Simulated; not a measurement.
In doubt: one-shot GW on d or f shells is unsure (in some of the runs), so the values of those runs are not to be relied on.

The crystal is LuAlO3 (Pnma).

```
Lu Al O
1.0
     5.36179    0.00000    0.00000
     0.00000    7.36044    0.00000
     0.00000    0.00000    5.12000
Lu Al O
4 4 12
Direct
  0.93642 0.75000 0.01712
  0.43642 0.75000 0.48288
  0.56358 0.25000 0.51712
  0.06358 0.25000 0.98288
  0.50000 0.00000 0.00000
  0.50000 0.50000 0.00000
  0.00000 0.00000 0.50000
  0.00000 0.50000 0.50000
  0.46717 0.25000 0.10210
  0.20036 0.55292 0.19878
  0.20036 0.94708 0.19878
  0.70036 0.94708 0.30123
  0.70036 0.55292 0.30123
  0.96717 0.25000 0.39790
  0.03283 0.75000 0.60210
  0.29964 0.05292 0.69878
  0.29964 0.44708 0.69878
  0.79964 0.05292 0.80122
  0.79964 0.44708 0.80122
  0.53283 0.75000 0.89790
```

The cell and positions are those that the Materials Project relaxed with its own functionals (PBE, PBE+U or r2SCAN), kept fixed. Spin-orbit coupling is left out unless a run names it. PAW set soft_2, made with PBE.

Gaps computed with an electronic-structure code without a self-energy: LDA 5.62 eV, LDA+SOC 5.58 eV and HSE06 7.53 eV.

Q: Estimate the G0W0@LDA gap with 4×2×4 mesh, 928 empty bands, screening to 160 eV, default PAW files.

About 7.79 eV: on its mesh the run moves the gap from 5.62 eV by +2.17 eV. Among the scalar-relativistic levels given, HSE06 is nearest (−0.26 eV). Spin-orbit coupling is not in that value; its −0.03 eV at the LDA level would bring it to about 7.76 eV. Bands and cutoff are finite, so the gap is not at the basis limit. The miss can reach some tenths of an eV and take either sign; the mesh is an error of its own. The 4×2×4 mesh is coarse for this cell (its supercell is 15 Å along the shortest edge). The RPA ε∞ on it, from the LDA start, is 3.91, 4.01 and 4.08; such meshes misread the long-range screening, most where the gap is narrow. The many-body steps are scalar-relativistic: spin-orbit coupling is not in them.

Measured cost of this study's runs, whether or not they are used above (LuAlO3, 20 atoms, cutoff 420 eV), all on 1 × NVIDIA GB200 (shared by up to 2 runs) with 24 threads of Arm Neoverse V2, shared host:

| run | level | k-mesh | empty bands | screening cutoff | frequencies | wall time |
| --- | --- | --- | --- | --- | --- | --- |
| SCF and bands | LDA | 4×4×4 | – | – | – | 2.6 s |
| G0W0 | LDA | 4×2×4 | 928 | 160 eV | contour deformation | 47 s |
| SCF and bands | HSE06 | 4×2×4 | – | – | – | 16 s |
| SCF and bands | LDA, spin-orbit | 4×4×4 | – | – | – | 4 s |

[Paths, hosts, dates, memory and timing lines, banners, echoed tables and standing remarks are left out of the program output.]

[Logs are printed without paths, hosts, clocks, repeated set-up lines and the standing remarks that a program may print on its own settings, such as how far it seeks lower states.]

[Runs of the session that timed out or met a known fault of the program may be left out.]

[Cells called generated may have been cut or substituted from an entry of the Crystallography Open Database or the Materials Project.]

[Hosts, paths, dates, database ids (printed as entryN), source tags and the programs' standing remarks are cut or masked in the printed files.]
